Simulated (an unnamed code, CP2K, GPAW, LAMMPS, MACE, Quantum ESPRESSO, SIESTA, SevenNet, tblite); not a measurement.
## SIESTA runs on ionic liquid ethylpyridinium dicyanamide with Li salt at 400 K (98 atoms)

Wanted: SIESTA inputs and outputs for ionic liquid ethylpyridinium dicyanamide with Li salt at 400 K (98 atoms), checked against a plane-wave reference.

Method: the method is named at each step, in SIESTA 5.4.2.

### Step 1. The structure

The cell holds 98 atoms: 38 C, 19 N, 40 H and 1 Li. Cell: a = 10.520 Å, b = 10.520 Å, c = 10.520 Å, α = 90.0°, β = 90.0°, γ = 90.0°. 4 ethylpyridinium, 5 dicyanamide, 1 Li+ placed at random, at 1.1 g/cm³; overlaps pushed apart, then 10 ps at 700 K with Joung-Cheatham ions (J. Phys. Chem. B 112, 9020 (2008)); MMFF94 bonds, angles, torsions, charges and radii (Halgren, J. Comput. Chem. 17, 490 (1996)) in harmonic and 12-6 forms; charges of ions scaled by 0.8. Snapshot after 30 ps at 400 K and fixed volume.

The yardstick, on the same geometry:

* method: Kohn-Sham DFT, PBE, SSSP efficiency 1.3.0 pseudopotentials, plane waves (Quantum ESPRESSO 7.5); sssp-pbe-1.3.0-efficiency, cutoffs 60/480 Ry, Γ point
* r.m.s. force component: 1.72 eV/Å
* longest force: 9.914 eV/Å
* pressure: 0.728 GPa
* gap (highest filled to lowest empty level): 1.791 eV
* time: 2.5 min on 2 MPI ranks of Arm Neoverse V2, shared host
* CPU time: 5.1 min

### Step 2. PBE, DZP, shift 0.01 Ry, mesh 500 Ry

Method: Kohn-Sham DFT, PBE, PseudoDojo 0.4.1 norm-conserving pseudopotentials (converted to PSML), numerical atomic orbitals (DZP), diagonalisation.

The .psml files are PseudoDojo norm-conserving potentials that we converted to this format, checked against plane waves on the same files for H, C, O, Si, Ge and Ca alone.

File input.fdf:

```
SystemLabel cell
NumberOfAtoms 98
NumberOfSpecies 4
%block ChemicalSpeciesLabel
  1 6 C
  2 7 N
  3 1 H
  4 3 Li
%endblock ChemicalSpeciesLabel
LatticeConstant 1.0 Ang
%block LatticeVectors
  10.51987 0.00000 0.00000
  0.00000 10.51987 0.00000
  0.00000 0.00000 10.51987
%endblock LatticeVectors
PAO.BasisSize DZP
PAO.EnergyShift 0.01 Ry
PAO.Polarization.NonPerturbative T
XC.Functional GGA
XC.Authors PBE
MeshCutoff 500 Ry
%block kgrid_Monkhorst_Pack
  1 0 0 0.0
  0 1 0 0.0
  0 0 1 0.0
%endblock kgrid_Monkhorst_Pack
SolutionMethod diagon
OccupationFunction FD
ElectronicTemperature 580 K
SCF.Mixer.Method Pulay
SCF.Mixer.Weight 0.15
SCF.Mixer.History 8
SCF.Mix Hamiltonian
MaxSCFIterations 300
SCF.DM.Tolerance 1e-04
SCF.H.Tolerance 1.0e-3 eV
WriteForces T
Write.HirshfeldPop T
Write.VoronoiPop T
Write.DM F
Write.H F
XML.Write F
AtomicCoordinatesFormat Fractional
%block AtomicCoordinatesAndAtomicSpecies
  0.48108 0.82770 0.88190 1
  0.41822 0.86185 0.00015 1
  0.29046 0.90593 0.95593 2
  0.18525 0.83410 0.97961 1
  0.06363 0.85992 0.94317 1
  0.04647 0.96711 0.86640 1
  0.15774 0.02770 0.82950 1
  0.27318 0.00698 0.88336 1
  0.42768 0.76785 0.81654 3
  0.51546 0.91542 0.84029 3
  0.54236 0.75070 0.89621 3
  0.41584 0.78611 0.07034 3
  0.46891 0.93993 0.04083 3
  0.20087 0.75131 0.04495 3
  0.98214 0.79665 0.96400 3
  0.95392 0.00900 0.83488 3
  0.13758 0.11843 0.78356 3
  0.36010 0.05806 0.86420 3
  0.93935 0.89156 0.31354 1
  0.97424 0.95356 0.43926 1
  0.04877 0.86773 0.51030 2
  0.00450 0.75578 0.54845 1
  0.08681 0.67097 0.61404 1
  0.20886 0.70284 0.64304 1
  0.25315 0.82332 0.60758 1
  0.17130 0.89747 0.53397 1
  0.90321 0.96606 0.25105 3
  0.02403 0.85033 0.27515 3
  0.87833 0.81304 0.32055 3
  0.01547 0.04539 0.44431 3
  0.88295 0.96152 0.49643 3
  0.90303 0.72737 0.54736 3
  0.04202 0.59074 0.65022 3
  0.27232 0.63948 0.69311 3
  0.34810 0.85981 0.63064 3
  0.20811 0.97692 0.48329 3
  0.66833 0.46971 0.96114 1
  0.80850 0.47827 0.93868 1
  0.87660 0.40547 0.03628 2
  0.93451 0.30111 0.00904 1
  0.01594 0.24532 0.09921 1
  0.01363 0.28750 0.22141 1
  0.94596 0.39238 0.25018 1
  0.88320 0.45106 0.15560 1
  0.64468 0.37442 0.97468 3
  0.65089 0.52077 0.04621 3
  0.61272 0.51821 0.88863 3
  0.82666 0.43758 0.83254 3
  0.82680 0.58294 0.94053 3
  0.91836 0.26998 0.91211 3
  0.06185 0.15209 0.08976 3
  0.04931 0.22618 0.29363 3
  0.93548 0.41857 0.35076 3
  0.83931 0.54390 0.16970 3
  0.44295 0.44012 0.55761 1
  0.39070 0.48310 0.42785 1
[... 38 atom lines left out ...]
  0.74129 0.07366 0.03428 2
  0.66945 0.11425 0.92374 1
  0.61305 0.14973 0.83736 2
  0.64310 0.04636 0.66996 4
%endblock AtomicCoordinatesAndAtomicSpecies
```

Command:

```
$ OMP_NUM_THREADS=1 mpirun -np 2 siesta < input.fdf > output.txt
```

Output:

```text
Version         : 5.4.2
reinit: System Name:
reinit: System Label: cell
initatom: Reading input for the pseudopotentials and atomic orbitals ----------
Species number:   1 Atomic number:    6 Label: C
Species number:   2 Atomic number:    7 Label: N
Species number:   3 Atomic number:    1 Label: H
Species number:   4 Atomic number:    3 Label: Li
Ground state valence configuration (from tables):   2s02  2p02  3d00  4f00
Ground state valence configuration (from tables):   2s02  2p03  3d00  4f00
Ground state valence configuration (from tables):   1s01  2p00  3d00  4f00
Ground state valence configuration (from tables):   2s01  2p00  3d00  4f00
---- Processing specs for species: C
GGA--PBE XC_GGA_X_PBE--XC_GGA_C_PBE pb
---- Processing specs for species: N
GGA--PBE XC_GGA_X_PBE--XC_GGA_C_PBE pb
---- Processing specs for species: H
GGA--PBE XC_GGA_X_PBE--XC_GGA_C_PBE pb
---- Processing specs for species: Li
GGA--PBE XC_GGA_X_PBE--XC_GGA_C_PBE pb
Semicore shell(s) with  2 electrons included in the valence for Li
Semicore shell(s): 1s
C pseudopotential only contains V_ls up to l=1 -- lmxkb reset.
N pseudopotential only contains V_ls up to l=1 -- lmxkb reset.
H pseudopotential only contains V_ls up to l=1 -- lmxkb reset.
Li pseudopotential only contains V_ls up to l=1 -- lmxkb reset.
Using PAO.SplitTailNorm
%block ChemicalSpeciesLabel
    1    6 C                       # Species index, atomic number, species label
    2    7 N                       # Species index, atomic number, species label
    3    1 H                       # Species index, atomic number, species label
    4    3 Li                      # Species index, atomic number, species label
%endblock ChemicalSpeciesLabel
%block PAO.Basis                 # Define Basis set
C                     3                    # Species label, number of l-shells
 n=2   0   2                         # n, l, Nzeta
   4.484      3.048
   1.000      1.000
 n=2   1   2                         # n, l, Nzeta
   5.436      3.692
[...]
n=3   2   1                         # n, l, Nzeta
   5.436
   1.000
N                     3                    # Species label, number of l-shells
[...]
4.781
[...]
H                     2                    # Species label, number of l-shells
[...]
Li                    3                    # Species label, number of l-shells
[...]
n=2   0   2                         # n, l, Nzeta
   8.986      6.783
   1.000      1.000
 n=2   1   1                         # n, l, Nzeta
   8.986
   1.000
%endblock PAO.Basis
coor:   Atomic-coordinates input format  =     Fractional
siesta: System type = bulk
initatomlists: Number of atoms, orbitals, and projectors:     98   947   664
siesta: ******************** Simulation parameters ****************************
Total number of electrons:   290.000000
Total ionic charge:   290.000000
 Kpoints in:            1 . Kpoints trimmed:            1
siesta: k-grid: Number of k-points = 1
siesta: k-points from Monkhorst-Pack grid
siesta: k-cutoff (effective) =     5.260 Ang
siesta: k-point supercell and displacements
siesta: k-grid:     1     0     0      0.000
siesta: k-grid:     0     1     0      0.000
siesta: k-grid:     0     0     1      0.000
                     ====================================
                        Single-point calculation
                     ====================================
outcell: Unit cell vectors (Ang):
       10.519870    0.000000    0.000000
        0.000000   10.519870    0.000000
        0.000000    0.000000   10.519870
outcell: Cell vector modules (Ang)   :   10.519870   10.519870   10.519870
outcell: Cell angles (23,13,12) (deg):     90.0000     90.0000     90.0000
outcell: Cell volume (Ang**3)        :   1164.2094
Gamma-point calculation with multiply-connected orbital pairs
Gamma-point calculation with multiply-connected orbital pairs
Folding of H and S implicitly performed
Folding of H and S implicitly performed
new_DM -- step:     1
Initializing Density Matrix...
Attempting to read DM from file... Failed...
DM filled with atomic data:
InitMesh: MESH = 144 x 144 x 144 = 2985984
InitMesh: Mesh cutoff (required, used) =   500.000   517.853 Ry
stepf: Fermi-Dirac step function
        iscf     Eharris(eV)        E_KS(eV)     FreeEng(eV)     dDmax    Ef(eV) dHmax(eV)
   scf:    1   -12378.037429   -12347.890027   -12347.890027  1.937168 -5.492029  8.654420
   scf:    2   -12382.243053   -12368.036413   -12368.036413  0.068502 -5.196398  4.652073
   scf:    3   -12377.148596   -12374.225866   -12374.225866  0.084099 -5.003060  2.074252
[...]
scf:   13   -12375.520617   -12375.520615   -12375.520616  0.000138 -4.673517  0.000657
   scf:   14   -12375.520616   -12375.520616   -12375.520616  0.000038 -4.673518  0.000481
SCF Convergence by DM+H criterion
max |DM_out - DM_in|         :     0.0000382658
max |H_out - H_in|      (eV) :     0.0004812425
SCF cycle converged after 14 iterations
Using DM_out to compute the final energy and forces
siesta: E_KS(eV) =           -12375.5206
siesta: E_KS - E_eggbox =    -12375.5206
siesta: Atomic forces (eV/Ang):
     1    0.159745   -0.596262   -1.384193
     2   -1.513342    0.171066   -0.200966
     3   -1.402527   -1.642471    2.050536
[...]
97   -3.535772    2.373089   -5.645952
    98   -0.010036    0.529661   -0.156467
----------------------------------------
   Tot   -0.000110   -0.003375   -0.003262
----------------------------------------
   Max   12.402067
   Res    2.306591    sqrt( Sum f_i^2 / 3N )
----------------------------------------
   Max   12.402067    constrained
Stress tensor Voigt[x,y,z,yz,xz,xy] (kbar):      -47.80      -61.42      -43.32       -4.01        7.66       -3.45
(Free)E + p*V (eV/cell)   -12338.5739
Target enthalpy (eV/cell)   -12375.5206
siesta: Program's energy decomposition (eV):
siesta: Ebs     =     -4054.804583
siesta: Eions   =     20715.659853
siesta: Ena     =      5117.342829
siesta: Ekin    =      8549.055284
siesta: Enl     =      -908.612613
siesta: DEna    =      -266.229504
siesta: DUscf   =        28.118486
siesta: Ex      =     -3850.759494
siesta: Ec      =      -328.775751
siesta: Exc     =     -4179.535245
siesta: Eharris =    -12375.520616
siesta: Etot    =    -12375.520616
siesta: FreeEng =    -12375.520616
siesta: Final energy (eV):
siesta:  Band Struct. =   -4054.804583
siesta:       Kinetic =    8549.055284
siesta:       Hartree =    6576.955147
siesta:         Exch. =   -3850.759494
siesta:         Corr. =    -328.775751
siesta:   Exch.-corr. =   -4179.535245
siesta:  Ion-electron =  -21091.567924
siesta:       Ion-ion =   -2230.427878
siesta:         Total =  -12375.520616
siesta:         Fermi =      -4.673518
siesta: Stress tensor (static) (eV/Ang**3):
siesta:    -0.029834   -0.002153    0.004780
siesta:    -0.002153   -0.038335   -0.002504
siesta:     0.004780   -0.002504   -0.027037
siesta: Cell volume =       1164.209447 Ang**3
siesta: Pressure (static):
siesta:                Solid            Molecule  Units
siesta:           0.00034564          0.00001621  Ry/Bohr**3
siesta:           0.03173545          0.00148878  eV/Ang**3
siesta:          50.84580184          2.38529358  kBar
    Orbital volume contribution        =          30.903108 eV
    (Free)E + p_basis*V_orbitals       =      -12344.617508 eV
    (Free)Eharris+ p_basis*V_orbitals  =      -12344.617508 eV
Hirshfeld Atomic Populations:
Atom #   charge [q] valence [e]  Species
     1    -0.086152    4.086152  C
     2     0.038703    3.961297  C
     3     0.112018    4.887982  N
     4     0.054758    3.945242  C
[...]
9     0.026481    0.973519  H
    10     0.028354    0.971646  H
    11     0.034267    0.965733  H
[...]
21     0.118268    4.881732  N
[...]
39     0.112828    4.887172  N
[...]
98     0.067857    2.932143  Li
--------------------
 Total    -0.000007
Voronoi Atomic Populations:
Atom #   charge [q] valence [e]  Species
[...]
71     0.038339    0.961661  H
    72     0.055111    0.944889  H
[...]
94     0.065409    3.934591  C
    95    -0.227251    5.227251  N
    96     0.094127    3.905873  C
    97    -0.191894    5.191894  N
    98    -0.000491    3.000491  Li
--------------------
 Total    -0.000007
```

Banners, paths, timers and routine set-up lines are dropped from the logs unmarked, and long logs keep their key lines alone; longer cuts are marked.

Against the reference:

```yaml
r_m_s_force_component: 2.307 eV/Å
r_m_s_difference_of_force_components: 844.3 meV/Å
longest_difference_of_force_vectors: 3953 meV/Å
force_difference_over_r_m_s_force: 49.1 %
slope_of_forces_against_the_reference_s: 1.279
correlation_of_force_components: 0.9536
spacing_of_highest_filled_and_lowest_empty_level: 1.719 eV
gap_difference: -0.0725 eV
pressure: 5.085 GPa
pressure_difference: 4.357 GPa
```

This run lies far from the reference in forces at the same functional.

Length of the force difference by element (eV/Å):

| element | atoms | mean | most |
| --- | --- | --- | --- |
| C | 38 | 0.96 | 3.2 |
| H | 40 | 0.59 | 0.83 |
| Li | 1 | 0.063 | 0.063 |
| N | 19 | 2.2 | 4.0 |

Levels nearest the highest filled one (eV from it): -2.40, -2.28, -1.76, -1.75, -1.66, -1.55, -1.36, -0.60, -0.47, -0.22, -0.01, 0.00, 1.72, 1.78, 1.85, 2.05, 2.38, 2.52, 2.62, 2.88, 3.65, 3.91, 4.00, 4.17.

The surroundings of C40, picked at random, nearest first, numbered as they follow in the input and with coordinates relative to it.

| atom | x | y | z | distance (Å) | bonds | Hirshfeld charge (e) | Fx | Fy | Fz (eV/Å) |
| --- | --- | --- | --- | --- | --- | --- | --- | --- | --- |
| C40 | 0.00 | 0.00 | 0.00 | 0.00 | 3 | 0.08 | 2.45 | -3.16 | -1.29 |
| H50 | -0.17 | -0.33 | -1.02 | 1.08 | 1 | 0.05 | 0.30 | -0.65 | -0.73 |
| N39 | -0.61 | 1.10 | 0.29 | 1.29 | 3 | 0.11 | -0.76 | 3.02 | 0.09 |
| C41 | 0.86 | -0.59 | 0.95 | 1.41 | 3 | 0.01 | -0.48 | -1.94 | -1.19 |
| H51 | 1.34 | -1.57 | 0.85 | 2.23 | 1 | 0.04 | 0.05 | -0.03 | -0.98 |
| C44 | -0.54 | 1.58 | 1.54 | 2.27 | 3 | 0.06 | -1.38 | 2.93 | -0.05 |
| C42 | 0.83 | -0.14 | 2.23 | 2.39 | 3 | 0.01 | 0.65 | -1.47 | 0.13 |
| C38 | -1.33 | 1.86 | -0.74 | 2.40 | 4 | 0.04 | -0.33 | -0.05 | -3.39 |
| H48 | -1.13 | 1.44 | -1.86 | 2.61 | 1 | 0.04 | 0.30 | 0.69 | 2.29 |
| C43 | 0.12 | 0.96 | 2.54 | 2.72 | 3 | 0.01 | -0.46 | 1.01 | 2.70 |

Forces lie 49 % from the reference's.

### Step 3. PBE, TZP, shift 0.01 Ry, mesh 500 Ry

Method: Kohn-Sham DFT, PBE, PseudoDojo 0.4.1 norm-conserving pseudopotentials (converted to PSML), numerical atomic orbitals (TZP), diagonalisation.

Changes to input.fdf since step 2:

```diff
@@ -15,3 +15,3 @@
 %endblock LatticeVectors
-PAO.BasisSize DZP
+PAO.BasisSize TZP
 PAO.EnergyShift 0.01 Ry
```

Command:

```
$ OMP_NUM_THREADS=1 mpirun -np 4 siesta < input.fdf > output.txt
```

Output:

```text
Version         : 5.4.2
reinit: System Name:
reinit: System Label: cell
initatom: Reading input for the pseudopotentials and atomic orbitals ----------
Species number:   1 Atomic number:    6 Label: C
Species number:   2 Atomic number:    7 Label: N
Species number:   3 Atomic number:    1 Label: H
Species number:   4 Atomic number:    3 Label: Li
Ground state valence configuration (from tables):   2s02  2p02  3d00  4f00
Ground state valence configuration (from tables):   2s02  2p03  3d00  4f00
[... lines left out ...]
        iscf     Eharris(eV)        E_KS(eV)     FreeEng(eV)     dDmax    Ef(eV) dHmax(eV)
[... lines left out ...]
SCF Convergence by DM+H criterion
[... lines left out ...]
SCF cycle converged after 14 iterations
[... lines left out ...]
   Max   12.109169
[... lines left out ...]
   Max   12.109169    constrained
Stress tensor Voigt[x,y,z,yz,xz,xy] (kbar):      -45.41      -58.98      -40.91       -3.36        7.38       -3.27
[... lines left out ...]
siesta: FreeEng =    -12378.529761
[... lines left out ...]
siesta:         Fermi =      -4.686070
[... lines left out ...]
siesta: Cell volume =       1164.209447 Ang**3
siesta: Pressure (static):
siesta:                Solid            Molecule  Units
siesta:           0.00032923          0.00000570  Ry/Bohr**3
siesta:           0.03022868          0.00052327  eV/Ang**3
siesta:          48.43168062          0.83837370  kBar
    Orbital volume contribution        =          37.973978 eV
    (Free)E + p_basis*V_orbitals       =      -12340.555783 eV
    (Free)Eharris+ p_basis*V_orbitals  =      -12340.555783 eV
Hirshfeld Atomic Populations:
Atom #   charge [q] valence [e]  Species
     1    -0.086820    4.086820  C
     2     0.038225    3.961775  C
     3     0.106618    4.893382  N
     4     0.055922    3.944078  C
[...]
9     0.027317    0.972683  H
    10     0.029369    0.970631  H
    11     0.035229    0.964771  H
[...]
21     0.113040    4.886960  N
[...]
39     0.107761    4.892239  N
[...]
98     0.071997    2.928003  Li
--------------------
 Total    -0.000006
Voronoi Atomic Populations:
Atom #   charge [q] valence [e]  Species
[...]
71     0.040636    0.959364  H
    72     0.056189    0.943811  H
[...]
94     0.069933    3.930067  C
    95    -0.235817    5.235817  N
    96     0.097674    3.902326  C
    97    -0.195492    5.195492  N
    98     0.003693    2.996307  Li
--------------------
 Total    -0.000006
```

Hardware: 4 MPI ranks.

Compared with the plane-wave run:

* r.m.s. force component: 2.253 eV/Å
* r.m.s. difference of force components: 788.4 meV/Å
* longest difference of force vectors: 3627 meV/Å
* force difference over r.m.s. force: 45.85 %
* slope of forces against the reference's: 1.253
* correlation of force components: 0.9565
* gap (highest filled to lowest empty level): 1.709 eV
* gap difference: -0.0821 eV
* pressure: 4.843 GPa
* pressure difference: 4.115 GPa

This run lies far from the reference in forces at the same functional.

Against the first run (49 %), the force difference from the reference is 46 %, with 1216 basis functions against 947.

(Continued in part 2 of 2.)

[Also dropped from logs without a mark: logging warnings of Python, and SIESTA's first energy breakdown and zero terms.]

[Logs are printed without paths, hosts, clocks, repeated set-up lines and the standing remarks that a program may print on its own settings, such as how far it seeks lower states.]

[Hosts, paths, dates, database ids (printed as entryN), source tags and the programs' standing remarks are cut or masked in the printed files.]

[The MMFF94 radii named for the starting cell were scaled by 0.96; in molecules described by MMFF94, hydrogen bound to N, O or S took a small fixed 12-6 site in their place.]
